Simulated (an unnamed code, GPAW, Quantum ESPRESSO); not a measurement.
# Bands by layer and vacuum level of monolayer TaSeS, part 6 of 7

Wanted: the bands by layer, the work function or ionisation potential, and valence spectra of monolayer TaSeS.

unnamed code, Quantum ESPRESSO 7.5 and GPAW 26.7.0; DFT, PBEsol, plane-wave PAW, default files, scalar-relativistic (the session's first sound run).

So far, work function, upper face (eV): step 3 (relaxation, PBEsol) 5.04; step 4 (layer-resolved bands, DOS and potential, PBEsol) 5.04; step 5 (with spin–orbit coupling, PBEsol spin-orbit) 5.04; step 7 (Quantum ESPRESSO: planar potential) 5.03.

## 9. Quantum ESPRESSO: bands

Level of this step: DFT, PBEsol, plane waves, ultrasoft GBRV pseudopotentials, scalar-relativistic (Quantum ESPRESSO).

The bands are solved at chosen points on the fixed potential, and their plane-wave coefficients give each state's share by layer.

bands.in

```
&control
  calculation = 'bands'
  prefix = 'pes'
  outdir = './tmp'
  pseudo_dir = './pp'
  verbosity = 'high'
  tefield = .true.
  dipfield = .true.
/
&system
  ibrav = 0
  nat = 3
  ntyp = 3
  ecutwfc = 40.0
  ecutrho = 200.0
  occupations = 'smearing'
  nbnd = 21
  smearing = 'fd'
  degauss = 0.00367
  nspin = 2
  starting_magnetization(2) = -0.046
  edir = 3
  emaxpos = 0.98
  eopreg = 0.04
  eamp = 0.0
/
&electrons
  conv_thr = 1.8e-08
  mixing_beta = 0.3
  electron_maxstep = 120
  mixing_mode = 'local-TF'
  diago_full_acc = .true.
/
ATOMIC_SPECIES
S 32.0600 s_pbesol_v1.4.uspp.F.UPF
Ta 180.9479 ta_pbesol_v1.uspp.F.UPF
Se 78.9710 se_pbesol_v1.uspp.F.UPF
CELL_PARAMETERS angstrom
 3.433327768 0.000000000 0.000000000
 -1.716663884 2.973349067 0.000000000
 0.000000000 0.000000000 18.210131721
ATOMIC_POSITIONS crystal
S 0.333333333 0.666666667 0.585914745
Ta -0.000000000 -0.000000000 0.505568041
Se 0.666666667 0.333333333 0.414103687
K_POINTS crystal
48
 0.33333333 0.33333333 0.00000000 1
 0.31666667 0.31666667 0.00000000 1
 0.30000000 0.30000000 0.00000000 1
 0.28333333 0.28333333 0.00000000 1
 0.26666667 0.26666667 0.00000000 1
 0.25000000 0.25000000 0.00000000 1
 ! [... 40 more points ...]
 0.36666667 0.26666667 0.00000000 1
 0.35000000 0.30000000 0.00000000 1
```

On the command line:

```
OMP_NUM_THREADS=1 mpirun -n 4 pw.x -nk 4 -in bands.in > bands.out
```

Output:

```text
[banner, memory and clock lines left out]
Program PWSCF v.7.5 starts

          URL

     Presently no symmetry can be used with electric field

     Atomic positions and unit cell read from directory:
     ./tmp/pes.save/

     G-vector sticks info

     bravais-lattice index     =            0
     lattice parameter (alat)  =       6.4880  a.u.
     unit-cell volume          =    1254.5005 (a.u.)^3
     number of atoms/cell      =            3
     number of atomic types    =            3
     number of electrons       =        25.00
     number of Kohn-Sham states=           21
     kinetic-energy cutoff     =      40.0000  Ry
     charge density cutoff     =     200.0000  Ry
     Exchange-correlation= SLA  PW   PSX  PSC
                           (   1   4  10   8   0   0   0)

     celldm(1)=   6.488049  celldm(2)=   0.000000  celldm(3)=   0.000000
     celldm(4)=   0.000000  celldm(5)=   0.000000  celldm(6)=   0.000000

     crystal axes: (cart. coord. in units of alat)
               a(1) = (   1.000000   0.000000   0.000000 )
               a(2) = (  -0.500000   0.866025   0.000000 )
               a(3) = (   0.000000   0.000000   5.303930 )

     reciprocal axes: (cart. coord. in units 2 pi/alat)
               b(1) = (  1.000000  0.577350 -0.000000 )
               b(2) = (  0.000000  1.154701  0.000000 )
               b(3) = (  0.000000 -0.000000  0.188539 )

     PseudoPot. # 1 for S  read from file:
     ./pp/s_pbesol_v1.4.uspp.F.UPF
     Pseudo is Ultrasoft + core correction, Zval =  6.0
     Generated by new atomic code, or converted to UPF format
     Using radial grid of  907 points,  6 beta functions with:
                l(1) =   0
                l(2) =   0
                l(3) =   1
                l(4) =   1
                l(5) =   2
                l(6) =   2
     Q(r) pseudized with  8 coefficients,  rinner =    1.300   1.300   1.300
                                                       1.300   1.300

     PseudoPot. # 2 for Ta read from file:
     ./pp/ta_pbesol_v1.uspp.F.UPF
     Pseudo is Ultrasoft + core correction, Zval = 13.0
     Generated by new atomic code, or converted to UPF format
     Using radial grid of  921 points,  7 beta functions with:
                l(1) =   0
                l(2) =   0
                l(3) =   1
                l(4) =   1
                l(5) =   2
                l(6) =   2
                l(7) =   3
     Q(r) pseudized with  6 coefficients,  rinner =    1.300   1.300   1.300
                                                       1.300   1.300   1.300
                                                       1.300

     PseudoPot. # 3 for Se read from file:
     ./pp/se_pbesol_v1.uspp.F.UPF
     Pseudo is Ultrasoft + core correction, Zval =  6.0
     Generated by new atomic code, or converted to UPF format
     Using radial grid of  877 points,  6 beta functions with:
                l(1) =   0
                l(2) =   0
                l(3) =   1
                l(4) =   1
                l(5) =   2
                l(6) =   2
     Q(r) pseudized with  8 coefficients,  rinner =    1.300   1.300   1.300
                                                       1.300   1.300

     atomic species   valence    mass     pseudopotential
     S                 6.00    32.06000     S ( 1.00)
     Ta               13.00   180.94790     Ta( 1.00)
     Se                6.00    78.97100     Se( 1.00)

     Starting magnetic structure
     atomic species   magnetization
     S               0.000
     Ta             -0.046
     Se              0.000

     No symmetry found

                                    s                        frac. trans.

      isym =  1     identity

 cryst.   s( 1) = (     1          0          0      )
                  (     0          1          0      )
                  (     0          0          1      )

 cart.    s( 1) = (  1.0000000  0.0000000  0.0000000 )
                  (  0.0000000  1.0000000  0.0000000 )
                  (  0.0000000  0.0000000  1.0000000 )

   Cartesian axes

     site n.     atom                  positions (alat units)
         1        S      tau(   1) = (  -0.0000000   0.5773503   3.1076511  )
         2        Ta     tau(   2) = (   0.0000000   0.0000000   2.6814977  )
         3        Se     tau(   3) = (   0.5000000   0.2886751   2.1963772  )

   Crystallographic axes

     site n.     atom                  positions (cryst. coord.)
         1        S      tau(   1) = (  0.3333333  0.6666667  0.5859147  )
         2        Ta     tau(   2) = (  0.0000000  0.0000000  0.5055680  )
         3        Se     tau(   3) = (  0.6666667  0.3333333  0.4141037  )

     number of k points=    48  Fermi-Dirac smearing, width (Ry)=  0.0037
                       cart. coord. in units 2pi/alat
        k(    1) = (   0.3333333   0.5773503   0.0000000), wk =   0.0208333
        k(    2) = (   0.3166667   0.5484828   0.0000000), wk =   0.0208333
        k(    3) = (   0.3000000   0.5196152   0.0000000), wk =   0.0208333
        k(    4) = (   0.2833333   0.4907477   0.0000000), wk =   0.0208333
        k(    5) = (   0.2666667   0.4618802   0.0000000), wk =   0.0208333
        k(    6) = (   0.2500000   0.4330127   0.0000000), wk =   0.0208333
        k(    7) = (   0.2333333   0.4041452   0.0000000), wk =   0.0208333
        k(    8) = (   0.2166667   0.3752777   0.0000000), wk =   0.0208333
        k(    9) = (   0.2000000   0.3464102   0.0000000), wk =   0.0208333
        k(   10) = (   0.1833333   0.3175426   0.0000000), wk =   0.0208333
        k(   11) = (   0.1666667   0.2886751   0.0000000), wk =   0.0208333
        k(   12) = (   0.1500000   0.2598076   0.0000000), wk =   0.0208333
        k(   13) = (   0.1333333   0.2309401   0.0000000), wk =   0.0208333
        k(   14) = (   0.1166667   0.2020726   0.0000000), wk =   0.0208333
        k(   15) = (   0.1000000   0.1732051   0.0000000), wk =   0.0208333
        k(   16) = (   0.0833333   0.1443376   0.0000000), wk =   0.0208333
[...]
cryst. coord.
[...]
k(   41) = (   0.4666667   0.0666667   0.0000000), wk =   0.0208333
        k(   42) = (   0.4500000   0.1000000   0.0000000), wk =   0.0208333
        k(   43) = (   0.4333333   0.1333333   0.0000000), wk =   0.0208333
        k(   44) = (   0.4166667   0.1666667   0.0000000), wk =   0.0208333
        k(   45) = (   0.4000000   0.2000000   0.0000000), wk =   0.0208333
        k(   46) = (   0.3833333   0.2333333   0.0000000), wk =   0.0208333
        k(   47) = (   0.3666667   0.2666667   0.0000000), wk =   0.0208333
        k(   48) = (   0.3500000   0.3000000   0.0000000), wk =   0.0208333

[...]

     Generating pointlists ...
     new r_m :   0.2960 (alat units)  1.9205 (a.u.) for type    1
     new r_m :   0.2960 (alat units)  1.9205 (a.u.) for type    2
     new r_m :   0.3111 (alat units)  2.0182 (a.u.) for type    3

     The potential is recalculated from file :
     ./tmp/pes.save/charge-density

     negative rho (up, down):  4.799E-02 4.799E-02

     Adding external electric field

     Computed dipole along edir(3) :
        Elec. dipole          0.0254 Ry au,          0.0645 Debye
        Ion. dipole           0.0250 Ry au,          0.0635 Debye
        Dipole               -0.0396 Ry au,         -0.1007 Debye
        Dipole field         -0.0004 Ry au,

        Potential amp.        0.0262 Ry
        Total length         33.0357 bohr

     Adding external electric field

     Computed dipole along edir(3) :
        Elec. dipole          0.0254 Ry au,          0.0645 Debye
        Ion. dipole           0.0250 Ry au,          0.0635 Debye
        Dipole               -0.0396 Ry au,         -0.1007 Debye
        Dipole field         -0.0004 Ry au,

        Potential amp.        0.0262 Ry
        Total length         33.0357 bohr

     Starting wfcs are   21 randomized atomic wfcs

     Band Structure Calculation
     Davidson diagonalization with overlap

     Computing kpt #:     1  of    24 on this pool

     Computing kpt #:     2  of    24 on this pool

     Computing kpt #:     3  of    24 on this pool

     Computing kpt #:     4  of    24 on this pool

     Computing kpt #:     5  of    24 on this pool

     Computing kpt #:     6  of    24 on this pool

     Computing kpt #:     7  of    24 on this pool

     Computing kpt #:     8  of    24 on this pool

     Computing kpt #:     9  of    24 on this pool

     Computing kpt #:    10  of    24 on this pool

     Computing kpt #:    11  of    24 on this pool

     Computing kpt #:    12  of    24 on this pool

     Computing kpt #:    13  of    24 on this pool

     Computing kpt #:    14  of    24 on this pool

     Computing kpt #:    15  of    24 on this pool

     Computing kpt #:    16  of    24 on this pool

     Computing kpt #:    17  of    24 on this pool

     Computing kpt #:    18  of    24 on this pool

     Computing kpt #:    19  of    24 on this pool

     Computing kpt #:    20  of    24 on this pool

     Computing kpt #:    21  of    24 on this pool

     Computing kpt #:    22  of    24 on this pool

     Computing kpt #:    23  of    24 on this pool

     Computing kpt #:    24  of    24 on this pool

     ethr =  7.20E-11,  avg # of iterations = 72.8

     End of band structure calculation

 ------ SPIN UP ------------

          k = 0.3333 0.5774 0.0000 (  5334 PWs)   bands (ev):

   -68.6973 -35.2897 -35.2853 -35.0799 -12.7328 -12.7145  -5.2649  -5.1001
    -4.9357  -3.3800  -3.3155  -3.2902   1.3554   1.6467   1.6968   4.2530
     4.4198   6.1167   7.8859   8.2293   8.4177

          k = 0.3167 0.5485 0.0000 (  5354 PWs)   bands (ev):

   -68.6973 -35.2985 -35.2756 -35.0802 -12.7560 -12.7027  -5.3791  -5.0495
    -4.8377  -3.4501  -3.3478  -3.1859   1.2827   1.5530   1.8763   4.0862
     4.5868   6.1278   7.7797   8.0337   8.6553

          k = 0.3000 0.5196 0.0000 (  5344 PWs)   bands (ev):

   -68.6975 -35.3067 -35.2636 -35.0806 -12.7885 -12.7071  -5.5079  -5.0267
    -4.6301  -3.5484  -3.3690  -3.0582   1.1734   1.4504   2.1202   3.8654
     4.8111   6.1584   7.5755   7.7710   8.7824

          k = 0.2833 0.4907 0.0000 (  5336 PWs)   bands (ev):

   -68.6977 -35.3120 -35.2515 -35.0816 -12.8239 -12.7372  -5.5842  -5.0104
    -4.4096  -3.6126  -3.4209  -2.9184   1.0646   1.3648   2.3419   3.6734
     5.0057   6.2084   7.3661   7.5148   8.4106

          k = 0.2667 0.4619 0.0000 (  5334 PWs)   bands (ev):

   -68.6980 -35.3142 -35.2394 -35.0832 -12.8637 -12.7922  -5.5998  -4.9953
    -4.2071  -3.6297  -3.4976  -2.7674   0.9542   1.2965   2.5090   3.5332
     5.1333   6.2813   7.1925   7.2899   8.0370

          k = 0.2500 0.4330 0.0000 (  5351 PWs)   bands (ev):

   -68.6984 -35.3132 -35.2277 -35.0854 -12.9202 -12.8588  -5.5550  -4.9815
    -4.0526  -3.6456  -3.5219  -2.6071   0.8391   1.2392   2.6056   3.4455
     5.1662   6.3741   7.0616   7.1076   7.7264

          k = 0.2333 0.4041 0.0000 (  5355 PWs)   bands (ev):

   -68.6989 -35.3088 -35.2162 -35.0881 -13.0180 -12.9092  -5.4561  -4.9651
    -3.9969  -3.6941  -3.4071  -2.4403   0.7213   1.1845   2.6440   3.3846
     5.0989   6.4693   6.9132   6.9749   7.5189

          k = 0.2167 0.3753 0.0000 (  5347 PWs)   bands (ev):

   -68.6996 -35.3012 -35.2051 -35.0910 -13.1472 -12.9484  -5.3177  -4.9353
    -4.0814  -3.6447  -3.2413  -2.2715   0.6071   1.1283   2.6420   3.3290
     4.9459   6.4859   6.7442   6.8965   7.3593

          k = 0.2000 0.3464 0.0000 (  5375 PWs)   bands (ev):

[...]
4.7319   6.2640   6.7518   6.7985   7.1605

          k = 0.1833 0.3175 0.0000 (  5389 PWs)   bands (ev):

[...]
4.4831   5.9807   6.5304   6.8836   6.9701

          k = 0.1667 0.2887 0.0000 (  5383 PWs)   bands (ev):

[...]
4.2224   5.7028   6.2741   6.6660   7.0855

          k = 0.1500 0.2598 0.0000 (  5385 PWs)   bands (ev):

[...]
3.9698   5.4419   6.0154   6.4247   7.2096

          k = 0.1333 0.2309 0.0000 (  5393 PWs)   bands (ev):

[...]
3.7467   5.2018   5.7698   6.1905   7.2609

          k = 0.1167 0.2021 0.0000 (  5391 PWs)   bands (ev):

[...]
3.7073   4.9832   5.5446   5.9648   7.1547

          k = 0.1000 0.1732 0.0000 (  5389 PWs)   bands (ev):

[...]
3.8277   4.7857   5.3434   5.7460   6.9042

          k = 0.0833 0.1443 0.0000 (  5403 PWs)   bands (ev):

[...]
3.9382   4.6080   5.1680   5.5337   6.6013

[...]
------ SPIN DOWN ----------

[...]
k = 0.4667 0.3464 0.0000 (  5320 PWs)   bands (ev):

[...]
4.4636   5.2435   6.0475   7.3395   8.1898

          k = 0.4500 0.3753 0.0000 (  5334 PWs)   bands (ev):

[...]
4.5754   5.5118   6.1294   7.6276   8.2640

          k = 0.4333 0.4041 0.0000 (  5336 PWs)   bands (ev):

[...]
4.6910   5.8284   6.2190   7.8882   8.2211

          k = 0.4167 0.4330 0.0000 (  5346 PWs)   bands (ev):

[...]
4.7839   6.1768   6.2893   7.9337   8.3465

          k = 0.4000 0.4619 0.0000 (  5356 PWs)   bands (ev):

   -68.6977 -35.3287 -35.2331 -35.0819 -12.9352 -12.6278  -5.9800  -4.8948
    -4.0481  -3.6652  -3.3800  -2.7888   0.4939   2.1206   2.2006   3.7829
     4.8316   6.2848   6.5667   7.9292   8.5562

          k = 0.3833 0.4907 0.0000 (  5340 PWs)   bands (ev):

   -68.6975 -35.3197 -35.2471 -35.0811 -12.8731 -12.6470  -5.8004  -4.9450
    -4.2940  -3.5937  -3.4448  -2.9011   0.7399   2.0129   2.0353   3.8194
     4.8158   6.2374   6.9581   7.9865   8.7492

          k = 0.3667 0.5196 0.0000 (  5352 PWs)   bands (ev):

   -68.6974 -35.3098 -35.2615 -35.0804 -12.8138 -12.6693  -5.6044  -4.9888
    -4.5799  -3.5063  -3.4350  -3.0321   0.9886   1.8364   1.9224   3.9331
     4.7251   6.1736   7.3524   8.0695   8.7957

          k = 0.3500 0.5485 0.0000 (  5348 PWs)   bands (ev):

   -68.6973 -35.2991 -35.2750 -35.0800 -12.7630 -12.6941  -5.4024  -5.0337
    -4.8311  -3.4122  -3.4001  -3.1712   1.2272   1.6851   1.8002   4.1034
     4.5670   6.1302   7.7148   8.1375   8.6110

     XML data file, pseudopotentials, collected wavefunctions

```

A(k,E), total, spin up over k along the path and E. Zero: Fermi level.

Ten even steps from '_' (0.02 eV⁻¹) to '@' (4.29 eV⁻¹), each cell a mean:
```
%%==..________..--..____________==##++..________________--%%
--++**====--::::::==--______::##==..____________________::--
____::==--::::::--==**++--++**::______________________::::__
________..--==========%%@@%%==--..__________________::..____
______________________::##::..::----..____________--..______
____________________..**==**::____..----::..____--..________
__________________..==::__::==--______..::------..__________
______________..--==--______::::==--::....::::::____________
__________::----==++::______..====++++----::::::::__________
______..--::..------------------..__::==::..____::::________
__..----....--::--____......____::______::========**++--..__
**++::..--==--==..______________::::....__________..----++**
########++==::::======**##**======**==============--==######
__..::++==..::--__..==--..::==::__..--::--======++++++--..__
__::--....==--..----..________----..::==......::......::::__
++++------++**==::______________..------====--------==--++++
##==----====::--::______________::--==::______________..--##
..------..______::--::......::--::____::::____________::--..
____________________..------::__________..--..____..--::____
____________________________________________------::..______
____________________________________________________________
____________________________________________________________
```
Columns: k along the path (Å⁻¹) from 0 to 2.89; rows upwards: E (eV) from -7.7 to 1.61.

Peaks of A(k,E) at the labelled points: for each region the eleven nearest the zero at most, each over 6 % of that point's highest, and the highest may be left out; weight and spread sum the levels within three half widths or 0.3 eV, so near peaks share levels. Peaks of the spectral function, the first 40 of 71 rows:

| point | weight on | E (eV) | A (1/eV) | weight near the peak | rms spread of levels (eV) |
| --- | --- | --- | --- | --- | --- |
| K | total | -5.4 | 8.821 | 4 | 0.082 |
| K | total | -5.26 | 9.864 | 6 | 0.134 |
| K | total | -5.12 | 8.858 | 4 | 0.082 |
| K | total | -3.48 | 16.95 | 6 | 0.038 |
| K | total | 1.2 | 7.573 | 4 | 0.146 |
| K | total | 1.5 | 12.5 | 4 | 0.025 |
| K | top | -5.26 | 3.941 | 1.714 | 0.084 |
| K | top | -3.52 | 4.774 | 1.774 | 0.044 |
| K | top | 1.2 | 0.65 | 0.462 | 0.137 |
| K | top | 1.5 | 1.625 | 0.526 | 0.025 |
| K | middle | -5.26 | 1.339 | 0.824 | 0.132 |
| K | middle | -5.1 | 1.427 | 0.617 | 0.081 |
| K | middle | -3.5 | 3.101 | 1.075 | 0.033 |
| K | middle | 1.2 | 3.996 | 2.037 | 0.145 |
| K | middle | 1.5 | 5.736 | 1.814 | 0.025 |
| K | bottom | -5.42 | 1.932 | 0.525 | 0.01 |
| K | bottom | -5.1 | 3.096 | 0.923 | 0.008 |
| K | bottom | -3.46 | 5.531 | 1.794 | 0.02 |
| K | bottom | 1.52 | 2.116 | 0.695 | 0.024 |
| Γ | total | -6.16 | 6.391 | 2 | 0 |
| Γ | total | -3.76 | 12.81 | 4 | 0 |
| Γ | total | -2.58 | 6.466 | 2 | 0 |
| Γ | total | -0.4 | 13.45 | 4 | 0 |
| Γ | total | 0.04 | 13.85 | 4 | 0 |
| Γ | total | 0.36 | 7.737 | 2 | 0 |
| Γ | top | -6.16 | 1.702 | 0.533 | 0 |
| Γ | top | -3.76 | 3.229 | 1.008 | 0 |
| Γ | top | -2.58 | 1.562 | 0.483 | 0 |
| Γ | top | -0.4 | 3.901 | 1.203 | 0 |
| Γ | top | 0.04 | 1.256 | 0.291 | 0 |
| Γ | top | 0.36 | 1.82 | 0.526 | 0 |
| Γ | middle | -6.16 | 2.279 | 0.714 | 0 |
| Γ | middle | -3.76 | 4.19 | 1.312 | 0 |
| Γ | middle | -2.58 | 0.591 | 0.174 | 0 |
| Γ | middle | -0.4 | 0.939 | 0.199 | 0 |
| Γ | middle | 0.04 | 5.947 | 1.826 | 0 |
| Γ | middle | 0.36 | 2.034 | 0.469 | 0 |
| Γ | bottom | -6.16 | 1.283 | 0.402 | 0 |
| Γ | bottom | -3.76 | 1.008 | 0.309 | 0 |
| Γ | bottom | -2.58 | 2.187 | 0.686 | 0 |

Levels are drawn here with a half width of 0.1 eV, so heights of A(k,E) don't compare between steps with other widths.

(Continued in part 7 of 7.)

[Logs are printed without paths, hosts, clocks, repeated set-up lines and the standing remarks that a program may print on its own settings, such as how far it seeks lower states.]

[Hosts, paths, dates, database ids (printed as entryN), source tags and the programs' standing remarks are cut or masked in the printed files.]

[Maps of the electrostatic potential energy from the unnamed code leave out the sawtooth potential of an applied field or a dipole correction, so their vacuum need not be flat; work functions include it.]
